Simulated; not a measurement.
## Amorphous Si0.7Ge0.3 (77 atoms): geometry optimisation

How does amorphous Si0.7Ge0.3 (77 atoms) relax, and what do bonds, charges and levels look like afterwards?

Program: an electronic-structure code. Level of theory: Kohn-Sham DFT, PBE, PAW (set soft_2), plane waves. Results are calculated unless marked as measured.

**1. The structure**

The cell holds 77 atoms: 54 Si and 23 Ge. Cell: a = 11.826 Å, b = 11.826 Å, c = 11.826 Å, α = 90.0°, β = 90.0°, γ = 90.0°. 77 atoms (54 Si, 23 Ge) placed at random at 3.2 g/cm³, melted at 3500 K for 10 ps at fixed volume with the Tersoff potential (Tersoff, Phys. Rev. B 39, 5566 (1989)). Quenched from 3500 K to 500 K at 20 K/ps and fixed volume, annealed at 1200 K for 50 ps, held 5 ps, then minimised at fixed cell.

What the set-up can't give: The quench rate of 20 K/ps is orders of magnitude faster than experiment, which tends to freeze in extra defects. The network of bonds at the start is that of the classical potential that made the cell. Sampling is at Γ alone, for a cell whose shortest periodic width is 12 Å.

**2. Single point at the start**

The forces at the start show how far the geometry lies from a minimum of this functional.

input.yaml

```yaml
crystal:
  lattice:
    - [11.8258, 0.0, 0.0]
    - [0.0, 11.8258, 0.0]
    - [0.0, 0.0, 11.8258]
  atoms:
    - { symbol: Si, position: [0.06537, 0.45636, 0.68768] }
    - { symbol: Si, position: [0.84203, 0.85277, 0.91965] }
    - { symbol: Si, position: [0.65719, 0.35276, 0.08507] }
    - { symbol: Si, position: [0.56235, 0.1988, 0.6302] }
    - { symbol: Si, position: [0.69934, 0.71698, 0.90521] }
    - { symbol: Si, position: [0.77285, 0.50644, 0.14015] }
    - { symbol: Si, position: [0.97126, 0.03158, 0.61043] }
    - { symbol: Si, position: [0.75027, 0.5803, 0.32833] }
    - { symbol: Si, position: [0.65686, 0.02468, 0.67553] }
    - { symbol: Si, position: [0.08271, 0.96883, 0.34062] }
    - { symbol: Si, position: [0.65298, 0.24287, 0.25457] }
    - { symbol: Si, position: [0.31187, 0.68054, 0.65448] }
    - { symbol: Si, position: [0.08504, 0.12014, 0.47071] }
    - { symbol: Si, position: [0.1604, 0.41675, 0.99236] }
    - { symbol: Si, position: [0.60078, 0.05696, 0.00158] }
    - { symbol: Si, position: [0.50628, 0.23757, 0.99703] }
    - { symbol: Si, position: [0.29088, 0.18928, 0.75227] }
    - { symbol: Si, position: [0.1136, 0.96608, 0.84483] }
    - { symbol: Si, position: [0.36118, 0.87234, 0.62792] }
    - { symbol: Si, position: [0.46194, 0.25974, 0.30808] }
    - { symbol: Si, position: [0.91492, 0.39809, 0.56134] }
    - { symbol: Si, position: [0.37632, 0.60334, 0.18884] }
    - { symbol: Si, position: [0.04105, 0.67723, 0.12366] }
    - { symbol: Si, position: [0.63072, 0.72206, 0.52745] }
    - { symbol: Si, position: [0.09966, 0.61756, 0.40389] }
    - { symbol: Si, position: [0.79168, 0.60547, 0.77278] }
    - { symbol: Si, position: [0.59106, 0.52544, 0.45936] }
    - { symbol: Si, position: [0.8191, 0.69922, 0.59953] }
    - { symbol: Si, position: [0.56135, 0.83697, 0.37609] }
    - { symbol: Si, position: [0.14921, 0.94307, 0.03847] }
    - { symbol: Si, position: [0.88583, 0.80682, 0.11954] }
    - { symbol: Si, position: [0.39484, 0.61938, 0.83293] }
    - { symbol: Si, position: [0.97614, 0.57206, 0.8412] }
    - { symbol: Si, position: [0.99681, 0.97438, 0.15828] }
    - { symbol: Si, position: [0.19604, 0.32272, 0.1666] }
    - { symbol: Si, position: [0.1744, 0.42648, 0.35667] }
    - { symbol: Si, position: [0.70876, 0.69018, 0.09965] }
    - { symbol: Si, position: [0.00511, 0.8036, 0.42077] }
    - { symbol: Si, position: [0.15034, 0.74879, 0.97582] }
    - { symbol: Si, position: [0.01096, 0.78391, 0.82596] }
    - { symbol: Si, position: [0.48487, 0.46181, 0.7494] }
    - { symbol: Si, position: [0.40023, 0.5141, 0.56749] }
    - { symbol: Si, position: [0.89446, 0.13348, 0.1046] }
    - { symbol: Si, position: [0.73683, 0.01515, 0.86086] }
    - { symbol: Si, position: [0.8595, 0.15977, 0.90869] }
    - { symbol: Si, position: [0.55597, 0.85118, 0.66354] }
    - { symbol: Si, position: [0.983, 0.8217, 0.62439] }
    - { symbol: Si, position: [0.22521, 0.40561, 0.55425] }
    - { symbol: Si, position: [0.01191, 0.12984, 0.78925] }
    - { symbol: Si, position: [0.74607, 0.31967, 0.9095] }
    - { symbol: Si, position: [0.43399, 0.15037, 0.47333] }
    - { symbol: Si, position: [0.35941, 0.20629, 0.14234] }
    - { symbol: Si, position: [0.4633, 0.27012, 0.79962] }
    - { symbol: Si, position: [0.71214, 0.07185, 0.17364] }
    - { symbol: Ge, position: [0.96905, 0.49631, 0.05056] }
    - { symbol: Ge, position: [0.11919, 0.64881, 0.60939] }
    - { symbol: Ge, position: [0.53658, 0.73403, 0.20102] }
    - { symbol: Ge, position: [0.77869, 0.23462, 0.41673] }
    - { symbol: Ge, position: [0.20762, 0.70491, 0.2517] }
    - { symbol: Ge, position: [0.28037, 0.58795, 0.99656] }
    - { symbol: Ge, position: [0.43933, 0.94001, 0.95459] }
    - { symbol: Ge, position: [0.13096, 0.30298, 0.8164] }
    - { symbol: Ge, position: [0.72394, 0.94866, 0.34199] }
    - { symbol: Ge, position: [0.99293, 0.28971, 0.39509] }
    - { symbol: Ge, position: [0.6952, 0.36328, 0.56231] }
    - { symbol: Ge, position: [0.90188, 0.57143, 0.4638] }
    - { symbol: Ge, position: [0.98574, 0.30212, 0.17835] }
    - { symbol: Ge, position: [0.26603, 0.90477, 0.29249] }
    - { symbol: Ge, position: [0.52052, 0.77637, 0.8488] }
    - { symbol: Ge, position: [0.25549, 0.20494, 0.55371] }
    - { symbol: Ge, position: [0.68848, 0.43756, 0.75768] }
    - { symbol: Ge, position: [0.4031, 0.94663, 0.44212] }
    - { symbol: Ge, position: [0.30702, 0.98909, 0.78945] }
    - { symbol: Ge, position: [0.78601, 0.04985, 0.51823] }
    - { symbol: Ge, position: [0.32238, 0.00484, 0.11796] }
    - { symbol: Ge, position: [0.4001, 0.45786, 0.345] }
    - { symbol: Ge, position: [0.83408, 0.77664, 0.31498] }
kpoints:
  mp_grid: { grid: [1, 1, 1] }
hamiltonian:
  xc: pbe
scf:
  occupations: { method: gaussian, width: 0.025 }
output:
  forces: true
```

On the command line:

```console
> dft run input.yaml --threads 4 --pin off --max-ram 8192MiB --backend cpu --events-out ev --progress --plain --runs-dir out
```

Numbers of over 12 decimals in the logs are rounded to 6 here.

What it wrote:

```text
Engine: dft, aarch64-unknown-linux-gnu
Pseudopotentials: kind: paw
Pseudopotential: Si, paw, valence charge 4, recommended cutoff 420 eV (normal), Si.paw
Pseudopotential: Ge, paw, valence charge 14, recommended cutoff 420 eV (normal), Ge.paw
[... 5 lines on functional and potentials left out ...]
Crystal: 77 atoms, lattice volume = 1653.833 Å³
Basis set: ecut = 420 eV, 32423 PW (Γ), exchange–correlation on 160×160×160 points (8 copies of the dense FFT grid, shifted against one another)
Bands: 346, of which v1, the nominal top of the filled ones, is band 269 counted from 1 (268 counted from 0)
Symmetry: 1 space group operations
Space group: P1 (ITA 1), of the structure as read, at distance tolerance 1.2e-4 Å
k-points: 1
[... 5 lines on functional and potentials left out ...]
Initial density: superposition of atomic densities (neutral atoms: chi_scale 0, normalization atom), corrected by the library's trained network
Initial wavefunctions: pseudopotential atomic-orbital guess
Functional: x = pbe(κ = 0.804, μ = 0.219515), c = pbe(β = 0.066725)
SCF iter   1: F=—  HF=-133095.194778 eV  |F-HF|=—  |Δ(HF+E_count)|=         —  Δρ=4.04e-3  dr2=7.03e-1  ethr=1.77e-3  ⟨swp⟩=6.0  Hψ=1400  notcnv=0  defer=20
preconditioner: auto → LDOS  [insulator: Δε(μ)=0.080 eV  Ē_g=7.519 eV  σ=0.025 eV  W_gap=0.98  n_scr=340 (ndim 8)  ℏωp=16.0 eV  f_vac=0.012  D(μ)=6.91/eV (n_scr^D=18)  ε∞_Penn≈5.5  β→1.0]
SCF iter   2: F=—  HF=-133095.173231 eV  |F-HF|=—  |Δ(HF+E_count)|=   2.15e-2  Δρ=3.20e-3  dr2=8.76e-1  ethr=1.31e-4  ⟨swp⟩=3.0  Hψ=529  notcnv=0  defer=71
SCF iter   3: F=—  HF=-133095.080096 eV  |F-HF|=—  |Δ(HF+E_count)|=   9.31e-2  Δρ=9.90e-4  dr2=6.34e-2  ethr=1.31e-4  ⟨swp⟩=2.0  Hψ=399  notcnv=0  defer=71
SCF iter   4: F=—  HF=-133095.074187 eV  |F-HF|=—  |Δ(HF+E_count)|=   5.91e-3  Δρ=3.50e-4  dr2=8.55e-3  ethr=1.18e-5  ⟨swp⟩=2.0  Hψ=341  notcnv=0  defer=37
automatic band count: iteration 4 solves 312 bands in place of 346: the levels show a gap, and the empty bands left out lie too high to hold charge; the band table lists the bands solved (type scf.n_extra_bands for more)
SCF iter   5: F=—  HF=-133095.073456 eV  |F-HF|=—  |Δ(HF+E_count)|=   7.30e-4  Δρ=1.70e-4  dr2=2.03e-3  ethr=1.59e-6  ⟨swp⟩=2.0  Hψ=381  notcnv=0  defer=37
SCF iter   6: F=—  HF=-133095.073286 eV  |F-HF|=—  |Δ(HF+E_count)|=   1.70e-4  Δρ=5.89e-5  dr2=2.11e-4  ethr=3.77e-7  ⟨swp⟩=2.0  Hψ=436  notcnv=0  defer=37
SCF iter   7: F=—  HF=-133095.073236 eV  |F-HF|=—  |Δ(HF+E_count)|=   5.01e-5  Δρ=2.89e-5  dr2=4.70e-5  ethr=3.92e-8  ⟨swp⟩=2.0  Hψ=513  notcnv=0  defer=37
SCF iter   8: F=—  HF=-133095.073591 eV  |F-HF|=—  |Δ(HF+E_count)|=   3.55e-4  Δρ=1.59e-5  dr2=1.45e-5  ethr=8.73e-9  ⟨swp⟩=2.0  Hψ=557  notcnv=0  defer=37
SCF iter   9: F=—  HF=-133095.073590 eV  |F-HF|=—  |Δ(HF+E_count)|=   1.53e-6  Δρ=8.09e-6  dr2=4.38e-6  ethr=2.70e-9  ⟨swp⟩=2.0  Hψ=514  notcnv=0  defer=37
SCF iter  10: F=—  HF=-133095.073589 eV  |F-HF|=—  |Δ(HF+E_count)|=   5.22e-7  Δρ=4.14e-6  dr2=9.52e-7  ethr=8.14e-10  ⟨swp⟩=2.0  Hψ=358  notcnv=0  defer=37
SCF iter  11: F=—  HF=-133095.073589 eV  |F-HF|=—  |Δ(HF+E_count)|=   1.01e-7  Δρ=2.15e-6  dr2=2.59e-7  ethr=1.77e-10  ⟨swp⟩=2.0  Hψ=545  notcnv=0  defer=37
SCF iter  12: F=-133095.073589 eV  HF=-133095.073589 eV  |F-HF|=5.61e-8  |Δ(HF+E_count)|=   1.23e-8  Δρ=1.12e-6  dr2=7.25e-8  ethr=1.86e-11  ⟨swp⟩=4.0  Hψ=928  notcnv=0
SCF 1 converged in 12 iterations: F = -133095.073589 eV  dr2 = 7.25e-8
  greatest PAW one-centre occupation: 0.998 electrons in one spin orbital (limit 2), on the Ge atom at site 66 (counted from 0), in its partial waves of l = 2
SCF converged after 12 iterations
Free energy (F): -133095.073589 eV
Harris-Foulkes:  -133095.073589 eV  (|F-HF|=5.61e-8)
Internal energy: -133095.054740 eV  (E = F + TS)
E sigma→0 (E₀):  -133095.064164 eV
Entropy (-TS):   -0.018849 eV (-0.245 meV/atom)
Fermi energy:    6.716122 eV
--- Per-component energies (eV) ---
  E_band       = -3607.410549
  E_kinetic    = 4697.126758
  E_local      = -73064.907596  (includes V_loc(G=0)·N_el)
  E_nonlocal   = 11006.183480
  E_hartree    = 32518.764333
  E_xc         = -4700.466900
  E_vxc        = -3985.574860  (∫ρ·V_xc dr)
  E_paw        = -74123.331607  (= ΣΔE_a)
  E_vpaw       = -7297.771543  (= ΣTr[D̂ρ^β])
  E_aug_tail   = 0.007040  (compensation charges beyond the density's cutoff)
  E_ewald      = -29428.430248
  E_smearing   = -0.018849  (= −TS)
  E_closure    = 0.000000  (closes the sum)
  Σ components = -133095.073589   (vs F -133095.073589, Δ=0.00e0)
--- Forces (eV/Å), atoms counted from 1 ---
  atom   1  Si    -0.19110830    -0.10872526     0.59174455
  atom   2  Si     0.10219784    -0.09744088     0.31808166
  atom   3  Si    -0.10048787    -0.14193665    -0.19362408
  atom   4  Si    -0.06452950    -0.12781138     0.33659206
  atom   5  Si     0.11640389    -0.18002746    -0.16095546
  atom   6  Si    -0.09221543     0.63149800     0.22161955
  atom   7  Si     0.16002104     0.34433331    -0.21251391
  atom   8  Si    -0.10795482     0.23184198    -0.19476678
  atom   9  Si    -0.18980752     0.20710854    -0.08301467
  atom  10  Si    -0.01122631     0.23788694    -0.15481161
  atom  11  Si    -0.12421447    -0.26704752    -0.47285602
  atom  12  Si     0.62349352    -0.32708789     0.16116713
  atom  13  Si    -0.28785429    -0.14628441     0.36645808
  atom  14  Si    -0.30061101    -0.16190782     0.33950742
[...]
atom  76  Ge     0.10423756     0.13219336     0.16533551
  atom  77  Ge    -0.20986478    -0.45359995     0.34989579
  max |Σ_I F_I| component: 1.98e-5 eV/Å
```

The job ended after 17 s (4 threads of Arm Neoverse V1, shared host; peak memory 1.8 GiB; 65 s of CPU time).

The column dr2 measures how far the density is from self-consistency, as an energy; F and HF (Harris–Foulkes) agree once it is small.

Read from the output:

- free energy: -133095.0736 eV
- free energy per atom: -1728.5074 eV/atom
- SCF cycles: 12
- r.m.s. force component: 0.2508 eV/Å
- longest force: 0.9737 eV/Å
- Fermi energy: 6.716 eV

The r.m.s. force component of 0.25 eV/Å sets the starting point.

Neighbours are counted within 2.83 Å (Si-Si), 2.93 Å (Si-Ge), 2.98 Å (Ge-Ge).

Length of the force by element and coordination:

```csv
element,coordination,atoms,mean length of the force (eV/Å),spread,least,most
Ge,all,23,0.375,0.141,0.0699,0.610
Ge,3,1,0.259,0,0.259,0.259
Ge,4,18,0.370,0.143,0.0699,0.610
Ge,5,4,0.424,0.131,0.236,0.604
Si,all,54,0.411,0.179,0.0994,0.974
Si,3,1,0.785,0,0.785,0.785
Si,4,45,0.405,0.174,0.0994,0.974
Si,5,8,0.398,0.169,0.131,0.631
```

**3. Relaxation**

The atoms are relaxed in the fixed cell, aiming at the force tolerance of the input.

input.yaml, as its differences from that of step 2:

```diff
@@ -15 +15,4 @@
   forces: true
+relax:
+  f_tol: 0.05
+  max_steps: 120
```

What it wrote:

```text
[...]
Crystal: 77 atoms, lattice volume = 1653.833 Å³
Basis set: ecut = 420 eV, 32423 PW (Γ), exchange–correlation on 160×160×160 points (8 copies of the dense FFT grid, shifted against one another)
Bands: 346, of which v1, the nominal top of the filled ones, is band 269 counted from 1 (268 counted from 0)
Symmetry: 1 space group operations
[...]
k-points: 1
[...]
SCF iter   1: F=—  HF=-133095.194776 eV  |F-HF|=—  |Δ(HF+E_count)|=         —  Δρ=4.04e-3  dr2=7.03e-1  ethr=1.77e-3  ⟨swp⟩=6.0  Hψ=1400  notcnv=0  defer=20
[...]
SCF iter   7: F=-133095.073557 eV  HF=-133095.073595 eV  |F-HF|=3.81e-5  |Δ(HF+E_count)|=   2.41e-5  Δρ=2.90e-5  dr2=4.73e-5  ethr=1.16e-8  ⟨swp⟩=2.0  Hψ=1133  notcnv=0
SCF 1 converged in 7 iterations: F = -133095.073557 eV  dr2 = 4.73e-5
[...]
relax step   1: F+E_penalty+E_count = -133095.07355701 eV  Δ(F+E_penalty+E_count) = +0.000e0 eV  max|allowed force component| = 8.146e-1 eV/Å  Δτ_max = 0.0000 Å  (7 SCF iters, dr2 threshold 6.25e-5 eV, accepted)
[...]
relax step   2: F+E_penalty+E_count = -133095.96357086 eV  Δ(F+E_penalty+E_count) = -8.900e-1 eV  max|allowed force component| = 4.635e-1 eV/Å  Δτ_max = 0.1681 Å  (6 SCF iters, dr2 threshold 4.15e-5 eV, accepted)
[...]
relax step   3: F+E_penalty+E_count = -133096.23184069 eV  Δ(F+E_penalty+E_count) = -2.683e-1 eV  max|allowed force component| = 3.518e-1 eV/Å  Δτ_max = 0.1949 Å  (7 SCF iters, dr2 threshold 1.34e-5 eV, accepted)
relax step   4: F+E_penalty+E_count = -133096.38640873 eV  Δ(F+E_penalty+E_count) = -1.546e-1 eV  max|allowed force component| = 2.866e-1 eV/Å  Δτ_max = 0.1938 Å  (6 SCF iters, dr2 threshold 4.01e-5 eV, accepted)
relax step   5: F+E_penalty+E_count = -133096.51769032 eV  Δ(F+E_penalty+E_count) = -1.313e-1 eV  max|allowed force component| = 1.651e-1 eV/Å  Δτ_max = 0.1951 Å  (6 SCF iters, dr2 threshold 4.73e-5 eV, accepted)
relax step   6: F+E_penalty+E_count = -133096.66108317 eV  Δ(F+E_penalty+E_count) = -1.434e-1 eV  max|allowed force component| = 3.086e-1 eV/Å  Δτ_max = 0.2000 Å  (7 SCF iters, dr2 threshold 9.04e-6 eV, accepted)
relax step   7: F+E_penalty+E_count = -133096.84326740 eV  Δ(F+E_penalty+E_count) = -1.822e-1 eV  max|allowed force component| = 4.046e-1 eV/Å  Δτ_max = 0.1963 Å  (6 SCF iters, dr2 threshold 3.16e-5 eV, accepted)
relax step   8: F+E_penalty+E_count = -133097.04232255 eV  Δ(F+E_penalty+E_count) = -1.991e-1 eV  max|allowed force component| = 5.571e-1 eV/Å  Δτ_max = 0.1949 Å  (6 SCF iters, dr2 threshold 1.00e-4 eV, accepted)
relax step   9: F+E_penalty+E_count = -133097.25278597 eV  Δ(F+E_penalty+E_count) = -2.105e-1 eV  max|allowed force component| = 6.430e-1 eV/Å  Δτ_max = 0.1947 Å  (5 SCF iters, dr2 threshold 1.00e-4 eV, accepted)
relax step  10: F+E_penalty+E_count = -133097.45104053 eV  Δ(F+E_penalty+E_count) = -1.983e-1 eV  max|allowed force component| = 4.230e-1 eV/Å  Δτ_max = 0.1946 Å  (5 SCF iters, dr2 threshold 1.00e-4 eV, accepted)
relax step  11: F+E_penalty+E_count = -133097.59720763 eV  Δ(F+E_penalty+E_count) = -1.462e-1 eV  max|allowed force component| = 3.364e-1 eV/Å  Δτ_max = 0.1950 Å  (5 SCF iters, dr2 threshold 7.75e-5 eV, accepted)
relax step  12: F+E_penalty+E_count = -133097.67387788 eV  Δ(F+E_penalty+E_count) = -7.667e-2 eV  max|allowed force component| = 3.520e-1 eV/Å  Δτ_max = 0.1950 Å  (6 SCF iters, dr2 threshold 4.90e-5 eV, accepted)
relax step  13: F+E_penalty+E_count = -133097.75787792 eV  Δ(F+E_penalty+E_count) = -8.400e-2 eV  max|allowed force component| = 2.011e-1 eV/Å  Δτ_max = 0.1949 Å  (6 SCF iters, dr2 threshold 7.84e-5 eV, accepted)
relax step  14: F+E_penalty+E_count = -133097.78190097 eV  Δ(F+E_penalty+E_count) = -2.402e-2 eV  max|allowed force component| = 1.648e-1 eV/Å  Δτ_max = 0.1649 Å  (6 SCF iters, dr2 threshold 1.32e-5 eV, accepted)
relax step  15: F+E_penalty+E_count = -133097.79357862 eV  Δ(F+E_penalty+E_count) = -1.168e-2 eV  max|allowed force component| = 3.723e-2 eV/Å  Δτ_max = 0.0678 Å  (5 SCF iters, dr2 threshold 8.87e-6 eV, accepted)
[...]
relax step  16: F+E_penalty+E_count = -133097.79358085 eV  Δ(F+E_penalty+E_count) = -2.233e-6 eV  max|allowed force component| = 3.713e-2 eV/Å  Δτ_max = 0.0000 Å  (5 SCF iters, accepted)
SCF converged after 5 iterations
Free energy (F): -133097.793581 eV
[...]
Internal energy: -133097.793581 eV  (E = F + TS)
E sigma→0 (E₀):  -133097.793581 eV
Fermi energy:    6.695167 eV
[...]
--- Forces (eV/Å), atoms counted from 1 ---
  atom   1  Si    -0.03274515     0.00468452     0.00113899
  atom   2  Si     0.00067718    -0.01050179     0.00317052
  atom   3  Si    -0.00631346     0.00724077    -0.00085290
  atom   4  Si     0.00079981     0.01055140     0.00024357
  atom   5  Si    -0.00438522     0.00898634     0.00280603
  atom   6  Si     0.01660422    -0.00379901     0.00504149
  atom   7  Si    -0.00066979    -0.00390850     0.00264338
  atom   8  Si    -0.03185446    -0.01161298    -0.01419481
  atom   9  Si     0.00195349    -0.00240374     0.00612644
  atom  10  Si     0.00310611     0.00214632    -0.00372651
  atom  11  Si    -0.00083216     0.01076990    -0.00020561
  atom  12  Si    -0.00224502    -0.00428973     0.00571047
  atom  13  Si     0.00525339    -0.00494506    -0.00346366
  atom  14  Si     0.01187038    -0.00397151     0.00906317
[...]
atom  76  Ge     0.01123452     0.01202281     0.02160875
  atom  77  Ge    -0.00769610    -0.00202087     0.00915963
  max |Σ_I F_I| component: 2.53e-5 eV/Å
--- Relaxed structure (16 steps of the walk, 16 accepted, 0 SCFs on fresh bases) ---
  F+E_penalty+E_count = -133097.79358085 eV   max|allowed force component| = 3.713e-2 eV/Å
  atoms:
    - { symbol: Si, position: [0.038362, 0.452792, 0.710830] }
    - { symbol: Si, position: [0.852094, 0.866381, 0.921845] }
    - { symbol: Si, position: [0.664348, 0.354487, 0.074845] }
    - { symbol: Si, position: [0.555461, 0.196474, 0.638967] }
[...]
- { symbol: Ge, position: [0.834634, 0.777990, 0.321176] }
```

Wall time 2.8 min (4 threads); peak memory 1.8 GiB.

Relaxation path:

```csv
step,energy less that of the first step (eV),largest force component (eV/Å)
1,0.0000,0.8146
2,-0.8900,0.4635
3,-1.1583,0.3518
4,-1.3129,0.2866
5,-1.4441,0.1651
6,-1.5875,0.3086
7,-1.7697,0.4046
8,-1.9688,0.5571
9,-2.1792,0.6430
10,-2.3775,0.4230
11,-2.5237,0.3364
12,-2.6003,0.3520
13,-2.6843,0.2011
14,-2.7083,0.1648
15,-2.7200,0.0372
16,-2.7200,0.0371
```

The atoms that moved most (Å):

```csv
atom,dx,dy,dz,length
Ge56,0.540,-1.105,-0.303,1.267
Si48,0.583,0.056,-0.904,1.077
Si50,0.703,0.363,0.253,0.831
Ge57,0.264,-0.481,0.242,0.600
Si36,-0.440,0.049,-0.399,0.596
Si1,-0.319,-0.042,0.274,0.423
Ge76,0.386,-0.077,-0.080,0.401
Si42,0.307,0.040,0.244,0.394
```

The relaxation changed the energy by -35.3 meV/atom, and atoms moved by 0.29 Å r.m.s., 1.3 Å at most.

[end of part 1 of 2]

[Logs are printed without paths, hosts, clocks, repeated set-up lines and the standing remarks that a program may print on its own settings, such as how far it seeks lower states.]

[Hosts, paths, dates, database ids (printed as entryN), source tags and the programs' standing remarks are cut or masked in the printed files.]
